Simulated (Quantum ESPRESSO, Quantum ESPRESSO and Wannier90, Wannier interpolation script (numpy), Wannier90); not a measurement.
**MnAs: cost and accuracy of the Hall conductivities**

Cheaper and tighter settings are run for MnAs. Which results move, and what do they cost?

Main program and level: Quantum ESPRESSO and Wannier90; PBE, plane waves, spinors with spin–orbit coupling; Wannier interpolation.

The database entry behind the starting cell differs from later determinations by our own check (0.1 to 0.3 % short, probably kX units), so it need not match the best structure at ambient conditions.

### Step 1. Starting point

Symmetry: P6_3/mmc, No. 194, hexagonal system. Conventional cell: a = 3.710 Å, b = 3.710 Å, c = 5.691 Å, α = 90.00°, β = 90.00°, γ = 120.00°. Mn has 6 As at 2.57 Å and 2 Mn at 2.85 Å nearest. Nearest to As lie 6 Mn at 2.57 Å. Farther neighbours are not listed.

The cell is taken from the Crystallography Open Database. 

### Step 2. Self-consistent run, Quantum ESPRESSO

Anomalous and spin Hall currents need spin–orbit coupling here, so the states are spinors from the start. The run fixes the density and the energy scale for the windows of the Wannier step. With the coupling on, the direction of the moments lowers the symmetry and decides which components may be finite.

Starting order: parallel moments, majority spin along (0.00, 0.00, 1.00).

File scf.in:

```
&control
  calculation = 'scf', prefix = 'w', outdir = './tmp', pseudo_dir = './pseudo'
/
&system
  ibrav = 0, nat = 4, ntyp = 2
  ecutwfc = 72
  occupations = 'smearing', smearing = 'fd', degauss = 0.003675
  nbnd = 91
  noncolin = .true., lspinorb = .true.
  starting_magnetization(1) = 0.350, angle1(1) = 0.0000, angle2(1) = 0.0000
/
&electrons
  conv_thr = 1e-09, mixing_beta = 0.4, mixing_mode = 'plain', electron_maxstep = 100
/
CELL_PARAMETERS angstrom
 3.71000000 0.00000000 0.00000000
 -1.85500000 3.21295425 0.00000000
 0.00000000 0.00000000 5.69100000
ATOMIC_SPECIES
 Mn 1.0 Mn.upf
 As 1.0 As.upf
ATOMIC_POSITIONS crystal
 Mn 0.00000000 0.00000000 0.00000000
 Mn 0.00000000 0.00000000 0.50000000
 As 0.33333333 0.66666667 0.25000000
 As 0.66666667 0.33333333 0.75000000
K_POINTS automatic
 5 5 3 0 0 0
```

The run is started by

```console
> OMP_NUM_THREADS=1 mpirun -n 4 pw.x -nk 4 -in scf.in > scf.out
```

The program printed:

```text
[excerpt: banner, timings and solver notes left out]
Program PWSCF v.7.5 starts
     bravais-lattice index     =            0
     lattice parameter (alat)  =       7.0109  a.u.
     unit-cell volume          =     457.7872 (a.u.)^3
     number of atoms/cell      =            4
     number of atomic types    =            2
     number of electrons       =        60.00
     number of Kohn-Sham states=           91
[...]
Called by *egterg:
     Called by h_psi:
                                        0.00s GPU  (     188 calls)
     General routines
     Parallel routines
=------------------------------------------------------------------------------=
   JOB DONE.
=------------------------------------------------------------------------------=
=------------------------------------------------------------------------------=
   JOB DONE.
=------------------------------------------------------------------------------=
[key lines of the parts left out:]
total magnetization       =     0.00     0.00     6.74 Bohr mag/cell
!    total energy              =    -859.81139834 Ry
the Fermi energy is    13.4481 ev
convergence has been achieved in  12 iterations
```

The job ended after 69 s (4 MPI ranks of Arm Neoverse V2, shared host; 4.6 min of CPU time).

Numbers from this step:

```yaml
fermi_energy: 13.45 eV
magnetization: 0, 0, 6.74 μB
absolute_magnetization: 7.37 μB
```

The run ends ferromagnetic, in the typed pattern.

### Step 3. Non-self-consistent run

This interface needs every point of a uniform mesh, without symmetry, and many empty states for the outer window.

File nscf.in:

```
&control
  calculation = 'nscf', prefix = 'w', outdir = './tmp', pseudo_dir = './pseudo', verbosity = 'low'
/
&system
  ibrav = 0, nat = 4, ntyp = 2
  ecutwfc = 72
  occupations = 'smearing', smearing = 'fd', degauss = 0.003675
  nbnd = 142
  noncolin = .true., lspinorb = .true.
  starting_magnetization(1) = 0.350, angle1(1) = 0.0000, angle2(1) = 0.0000
  nosym = .true., noinv = .true.
/
&electrons
  conv_thr = 1e-09, mixing_beta = 0.4, mixing_mode = 'plain', electron_maxstep = 100, diago_full_acc = .true.
/
CELL_PARAMETERS angstrom
 3.71000000 0.00000000 0.00000000
 -1.85500000 3.21295425 0.00000000
 0.00000000 0.00000000 5.69100000
ATOMIC_SPECIES
 Mn 1.0 Mn.upf
 As 1.0 As.upf
ATOMIC_POSITIONS crystal
 Mn 0.00000000 0.00000000 0.00000000
 Mn 0.00000000 0.00000000 0.50000000
 As 0.33333333 0.66666667 0.25000000
 As 0.66666667 0.33333333 0.75000000
K_POINTS crystal
48
 0.0000000000 0.0000000000 0.0000000000 0.02083333
 0.0000000000 0.0000000000 0.3333333333 0.02083333
 0.0000000000 0.0000000000 0.6666666667 0.02083333
 ... (the rest of the uniform mesh)
```

The run is started by

```console
> OMP_NUM_THREADS=1 mpirun -n 4 pw.x -nk 4 -in nscf.in > nscf.out
```

The program printed:

```text
[excerpt: banner, timings and solver notes left out]
[banner, memory and clock lines left out]
     bravais-lattice index     =            0
     lattice parameter (alat)  =       7.0109  a.u.
     unit-cell volume          =     457.7872 (a.u.)^3
     number of atoms/cell      =            4
     number of atomic types    =            2
     number of electrons       =        60.00
     number of Kohn-Sham states=          142
     kinetic-energy cutoff     =      72.0000  Ry
     charge density cutoff     =     288.0000  Ry
[...]
33.3384  33.7927  34.7204  34.9858  35.0017  35.0372  35.2137  35.3470
    35.7604  36.3976  37.0572  37.2326  37.4066  37.5618  37.9907  38.1352
    38.4204  38.8207  38.9190  39.2505  39.7352  40.1032  40.1733  40.3496
    40.7016  40.9088  41.9099  42.0305  42.1545  42.1641  42.4102  42.8244
    43.3617  43.4986  43.5785  43.7724  43.8225  44.2306
     the Fermi energy is    13.5959 ev
     (compare with:    13.4481 eV, computed in scf)
     XML data file, pseudopotentials, collected wavefunctions
                                        0.00s GPU  (     481 calls)
                                        0.00s GPU  (     481 calls)
```

It took 5.5 min on 4 MPI ranks.

### Step 4. Overlaps, projections and spin matrices

Overlaps between neighbouring points give spreads and the position operator; the spin matrices serve the spin current.

File pw2wan.in:

```
&inputpp
  outdir = './tmp', prefix = 'w', seedname = 'w'
  write_mmn = .true., write_amn = .true., write_spn = .true., spn_formatted = .true.
/
```

The run is started by

```console
> OMP_NUM_THREADS=1 mpirun -n 4 pw2wannier90.x -in pw2wan.in > pw2wannier90.out
```

The program printed:

```text
[excerpt: banner, timings and solver notes left out]
[banner, memory and clock lines left out]
     Reading nscf_save data
     ./tmp/w.save/
     IMPORTANT: XC functional enforced from input :
     Exchange-correlation= PBE
                           (   1   4   3   4   0   0   0)
     Any further DFT definition will be discarded
     Please, verify this is what you really want
     Reading collected, re-writing distributed wavefunctions
      Spin CASE ( non-collinear )
  Wannier mode is: standalone
  -----------------
  *** Reading nnkp
  -----------------
[...]
0.000000    0.000000    0.000000  1  1  1    1.000000
[... cut ...]
  *** Compute  A projections
  Number of local k points =       48
  AMN calculated
  ---------------
  *** Compute  M
  ---------------
  Number of local k points =       48
  MMN calculated
  ------------------
  *** Compute  Spin
  ------------------
  Number of local k points =       48
  SPIN calculated
  *** Orbital terms are not computed
  *** SHC terms are not computed
  ----------------
  *** Write bands
  ----------------
  *** Plot info is not printed
  *** Parity info is not printed
  ------------
  *** Stop pp
  ------------
     Internal routines:
     Internal routines:
```

Run time: 49 s. Hardware: 4 MPI ranks.

### Step 5. Wannier90

The subspace is chosen for smoothness across the zone with the frozen states kept; with no localisation steps the functions are the projections of the trial orbitals on that subspace.

File w.win:

```
num_wann = 52
num_bands = 106
exclude_bands = 1-36
dis_win_max = 44.18
dis_froz_max = 15.45
dis_num_iter = 100
dis_conv_tol = 1e-7
dis_mix_ratio = 0.8
num_iter = 0
conv_tol = 1e-6
conv_window = 4
num_print_cycles = 50
guiding_centres = true
spinors = true
spn_formatted = true
write_u_matrices = true
begin projections
f=0.000000,0.000000,0.000000:s;p;d
f=0.000000,0.000000,0.500000:s;p;d
f=0.333333,0.666667,0.250000:s;p
f=0.666667,0.333333,0.750000:s;p
end projections
begin unit_cell_cart
ang
 3.71000000 0.00000000 0.00000000
 -1.85500000 3.21295425 0.00000000
 0.00000000 0.00000000 5.69100000
end unit_cell_cart
begin atoms_frac
Mn 0.00000000 0.00000000 0.00000000
Mn 0.00000000 0.00000000 0.50000000
As 0.33333333 0.66666667 0.25000000
As 0.66666667 0.33333333 0.75000000
end atoms_frac
mp_grid = 4 4 3
begin kpoints
 0.0000000000 0.0000000000 0.0000000000
 0.0000000000 0.0000000000 0.3333333333
 0.0000000000 0.0000000000 0.6666666667
 ... (the rest of the uniform mesh)
end kpoints
```

The run is started by

```console
> OMP_NUM_THREADS=1 mpirun -n 4 wannier90.x w > wannier90.out
```

The program printed:

```text
[excerpt: banners, tables of k-points and intermediate centres left out]
                                    SYSTEM
                                    ------
                              Lattice Vectors (Ang)
                    a_1     3.710000   0.000000   0.000000
                    a_2    -1.855000   3.212954   0.000000
                    a_3     0.000000   0.000000   5.691000
                   Unit Cell Volume:      67.83706  (Ang^3)
                        Reciprocal-Space Vectors (Ang^-1)
                    b_1     1.693581   0.977789  -0.000000
[...]
 All done: wannier90 exiting
```

Read from the output:

```yaml
gauge_invariant_spread: 41.04 Å²
diagonal_spread: 0.005612 Å²
off_diagonal_spread: 28.36 Å²
total_spread: 69.40 Å²
```

Interpolated by postw90 (geninterp) along a path through the zone, the model misses the run's bands near the Fermi energy by 18 meV r.m.s. (121 meV at most).

### Step 6. Berry-phase sums

The Berry curvature peaks sharply where spin–orbit coupling splits states near the Fermi energy, so the sum is repeated on finer meshes, and a temperature smooths the occupation step.

A script takes Wannier90's subspace and gauge as they are, with no iterations of its own, and reads the exact spin matrices. Pairs of states closer than 0.02 eV are damped in the spin and orbital sums (the key broadening serves the optics alone). Meshes are rounded to multiples of the Wannier mesh, and the results are averaged over the point group, which imposes its zeros and equalities. Vectors are given as (σ_yz, σ_zx, σ_xy). The axis is that of the majority spin, which the programs print as a positive magnetization (up less down electrons); the magnetic moment of electrons points against their spin, so papers that count along it give the other sign.

File berry.in:

```
seed = w
model = wannier90
reduce_mesh = true
fermi_energy = 13.44805
temperature = 300
threads = 4
electrons = 24
moments = -0.000 -0.000 3.334  0.000 0.000 3.334  -0.000 -0.000 -0.105  -0.000 -0.000 -0.105
meshes = 28 28 21  60 60 45  88 88 66
outer_window = 0.11 44.18
frozen_window = 0.11 15.45
broadening = 0.05
plane = -0.0 -0.5 -0.5  0 1 0  0 0 1
plane_points = 61
node_window = 0.2
node_mesh = 10
```

The run is started by

```console
> python berry.py berry.in
```

The program printed:

```text
Wannier interpolation of Berry-phase quantities

 bands 106, functions 52, k-points 48 (4 4 3), neighbours 8
 states in the outer window: 91 to 105; frozen: 30 to 33
 subspace: Omega_I = 41.0418 A^2 [...]; least singular value of the projections 2.72e-01; [...]; share on the trial orbitals 0.9797
 total spread 69.4047 A^2
   n      centre (A)                     spread (A^2)
   1    0.0000    0.0000    0.0000     1.9869
   2    0.0000    0.0000    0.0000     2.0682
   3    0.0000    0.0000    0.0000     2.2580
   4    0.0000    0.0000    0.0000     2.3632
   5    0.0000    0.0000    0.0000     2.0920
   6    0.0000    0.0000    0.0000     2.1876
[...]
sums are averaged over 24 operations of the point group (12 with time reversal)
 Fermi level of the model for 24 electrons at 300 K: 13.5072 eV (+59 meV from the typed one)
 model ready after 14 s

 anomalous Hall conductivity at the Fermi level (S/cm)
   mesh            T = 0: yz          zx          xy    |  T: yz          zx          xy       seconds   points summed
   28   28   21          0.0         0.0      -477.0  |         0.0         0.0      -543.1      32.7     16464
   60   60   45          0.0         0.0     -1309.2  |         0.0         0.0      -783.6      20.6     10368
   88   88   66          0.0         0.0     -1782.4  |         0.0         0.0      -733.1      59.8     29952
 mesh 28 28 21: spin Hall z:xy x:yz y:zx      -3.1     -53.6    -163.7; orbital     519.4     988.6    1131.8; Nernst   0.000   0.000   2.237
 mesh 60 60 45: spin Hall z:xy x:yz y:zx      36.4     -13.3    -103.5; orbital     520.2     986.0    1136.3; Nernst   0.000   0.000   1.230
 mesh 88 88 66: spin Hall z:xy x:yz y:zx      12.2      12.4    -116.5; orbital     506.8     980.3    1109.2; Nernst   0.000   0.000   2.352
 largest part removed by the averaging on the shifted mesh 28 28 21 (noise of model and mesh): ahc 6, shc 39, ohc 34

 at the Fermi level, T = 300 K: states below 24.000, density of states 2.385 /eV a cell
 anomalous Nernst conductivity yz zx xy (A/(m K)):     0.000     0.000     2.352
 plasma energies xx yy zz (eV):    4.834    4.834    5.344
 spin moment of the model (muB):    0.000    0.000    6.556
 orbital moment about the atoms (muB):   0.0000   0.0000   0.0446
 spin Hall conductivity ((hbar/e) S/cm); rows current, columns field
   x         0.0        0.0        0.0
             0.0        0.0       12.4
             0.0      116.5        0.0
   y         0.0        0.0      -12.4
             0.0        0.0        0.0
          -116.5        0.0        0.0
   z         0.0       12.2        0.0
           -12.2        0.0        0.0
             0.0        0.0        0.0
 orbital (atom-centred) Hall conductivity ((hbar/e) S/cm); rows current, columns field
   x         0.0        0.0        0.0
             0.0        0.0      980.3
             0.0    -1109.2        0.0
   y         0.0        0.0     -980.3
             0.0        0.0        0.0
          1109.2        0.0        0.0
   z         0.0      506.8        0.0
          -506.8        0.0        0.0
             0.0        0.0        0.0
[...]
curvature map on 61 x 61 points: largest |Omega| x y z (A^2)        0.0      603.8      692.3

 touching points of neighbouring bands within 0.2 eV: 40 found (23 s; the search isn't exhaustive)
    k (fractional)              lower band  E-EF (eV)  Chern number
  -0.0019  -0.0016   0.2554       22       0.131 line or unresolved
  -0.0003   0.0005  -0.0548       22      -0.017 line or unresolved
   0.3969   0.0800   0.4724       24      -0.001 line or unresolved
   0.0800   0.3969   0.4724       24      -0.001       -1
  -0.3765  -0.3765   0.0599       24      -0.025 line or unresolved
   0.4769  -0.3969  -0.4724       24      -0.001       +1
  -0.3969   0.4769  -0.4724       24      -0.001 line or unresolved
  -0.0006   0.0002  -0.0495       20      -0.020 line or unresolved
   0.3766   0.3766  -0.0602       24      -0.024 line or unresolved
   0.3234   0.2744   0.0000       25       0.015 line or unresolved
  -0.3852  -0.3086   0.0000       25       0.050 line or unresolved
  -0.3086  -0.3852   0.0000       25       0.050 line or unresolved
   0.4892   0.4892  -0.4696       24       0.125 line or unresolved
   0.3334  -0.3912  -0.4874       24       0.063 line or unresolved
  -0.3912   0.3334  -0.4874       24       0.063       -1
   0.2634   0.4086   0.0000       24      -0.004 line or unresolved
   0.4086   0.2634   0.0000       24      -0.004 line or unresolved
   0.3969  -0.4769  -0.4724       24      -0.001 line or unresolved
  -0.4769   0.3969  -0.4724       24      -0.001       +1
   0.3257   0.3203   0.0000       26       0.078 line or unresolved
  -0.1117   0.2235   0.2509       24       0.145 line or unresolved
   0.2235  -0.1117   0.2509       24       0.145 line or unresolved
  -0.2468  -0.3766   0.0602       24      -0.024 line or unresolved
  -0.3766  -0.2468   0.0602       24      -0.024 line or unresolved
  -0.3766  -0.2468  -0.0602       24      -0.024 line or unresolved
   0.2422   0.3384   0.0000       24      -0.047 line or unresolved
   0.3384   0.2422   0.0000       24      -0.047 line or unresolved
   0.4798  -0.4009  -0.4737       24       0.001 line or unresolved
  -0.4009   0.4798  -0.4737       24       0.001 line or unresolved
  -0.3386  -0.4196   0.0000       24      -0.048 line or unresolved
  -0.4196  -0.3386   0.0000       24      -0.048 line or unresolved
  -0.0577  -0.3334  -0.4874       24       0.063 line or unresolved
  -0.3334  -0.0577  -0.4874       24       0.063 line or unresolved
   0.4769  -0.0800  -0.4725       24      -0.001       +1
  -0.0800   0.4769  -0.4725       24      -0.001       +1
   0.3353   0.2481   0.0000       24      -0.035 line or unresolved
   0.2481   0.3353   0.0000       24      -0.035 line or unresolved
  -0.2259  -0.3479   0.0000       24      -0.087 line or unresolved
  -0.2452  -0.4180   0.0000       24      -0.041 line or unresolved
  -0.4180  -0.2452   0.0000       24      -0.041 line or unresolved

 done after 163 s
```

Wall time 2.7 min (4 threads); peak memory 0.6 GiB.

Counting electrons on the dense mesh moves the Fermi energy by +59 meV from the typed one; the mesh and smearing of the self-consistent run and the miss of the model all enter. All sums of the script use the moved value.

The model follows the run's bands within 1.5 eV of the Fermi energy to 18 meV r.m.s. and 121 meV at worst, inside the 50 and 400 meV that were set as limits.

On the meshes from coarse to fine the Hall conductivity along the spin axis at 300 K reads -543, -784 and -733 S/cm. The last step changes it by about 7 %.

On the meshes from coarse to fine the spin Hall component z:xy at 300 K reads -3, 36 and 12 (hbar/e) S/cm. The value is small, and the last step changes it by about 24.

T = 300 K, mesh [88, 88, 66]. Table of anomalous Hall conductivity, xy by shift of the Fermi energy, zero at the neutral filling:

shift of the Fermi energy (eV), anomalous Hall conductivity, xy (S/cm) and a bar from the least value:
```
    -1.50       -141 ##########################
    -1.40       -168 #########################
    -1.35       -190 #########################
    -1.25       -242 #######################
    -1.20       -286 ######################
    -1.10       -437 ###################
    -1.00       -698 ##############
    -0.95       -718 #############
    -0.85       -680 ##############
    -0.75       -452 ###################
    -0.70       -333 #####################
    -0.60       -259 #######################
    -0.55       -251 #######################
    -0.45       -190 #########################
    -0.35       -193 ########################
    -0.30       -244 #######################
    -0.20       -307 ######################
    -0.10       -425 ###################
    -0.05       -567 ################
     0.00       -733 #############
     0.05       -897 #########
     0.10       -871 ##########
     0.20       -618 ###############
     0.30       -303 ######################
     0.35        -39 ############################
     0.45       -530 #################
     0.55       -224 ########################
     0.60        -54 ###########################
     0.70        -71 ###########################
     0.75       -278 #######################
     0.85       -719 #############
     0.95      -1137 ####
     1.00      -1323 
     1.10      -1068 ######
     1.20          0 #############################
     1.25         62 ##############################
     1.35       -113 ##########################
     1.40        -88 ###########################
     1.50       -160 #########################
```

T = 300 K, mesh [88, 88, 66]. The spin Hall conductivity, z:xy by shift of the Fermi energy, zero at the neutral filling:

```csv
shift of the Fermi energy (eV),"spin Hall conductivity, z:xy ((hbar/e) S/cm)"
-1.50,131
-1.40,135
-1.30,146
-1.20,166
-1.10,225
-1.00,328
-0.90,279
-0.80,199
-0.65,120
-0.55,94.9
-0.45,72.9
-0.35,77.1
-0.25,92.7
-0.15,67.7
-0.05,34.8
0.00,12.2
0.05,0
0.15,30.7
0.25,67.7
0.35,32.9
0.45,-151
0.55,-241
0.65,-374
0.80,-187
0.90,18.3
1.00,-227
1.10,-168
1.20,232
1.30,272
1.40,247
1.50,295
```

(Continued in part 2 of 3.)

[Logs and program files are shortened in this print: banners, set-up blocks, solver, clock and traceback lines can be left out without a mark of their own.]

[Logs are printed without paths, hosts, clocks, repeated set-up lines and the standing remarks that a program may print on its own settings, such as how far it seeks lower states.]

[Hosts, paths, dates, database ids (printed as entryN), source tags and the programs' standing remarks are cut or masked in the printed files.]

[Where a cell is said to come from a database of computed structures, the database is the Materials Project.]

[Lattice constants of own cells that a recipe calls measured were typed without a cited source.]
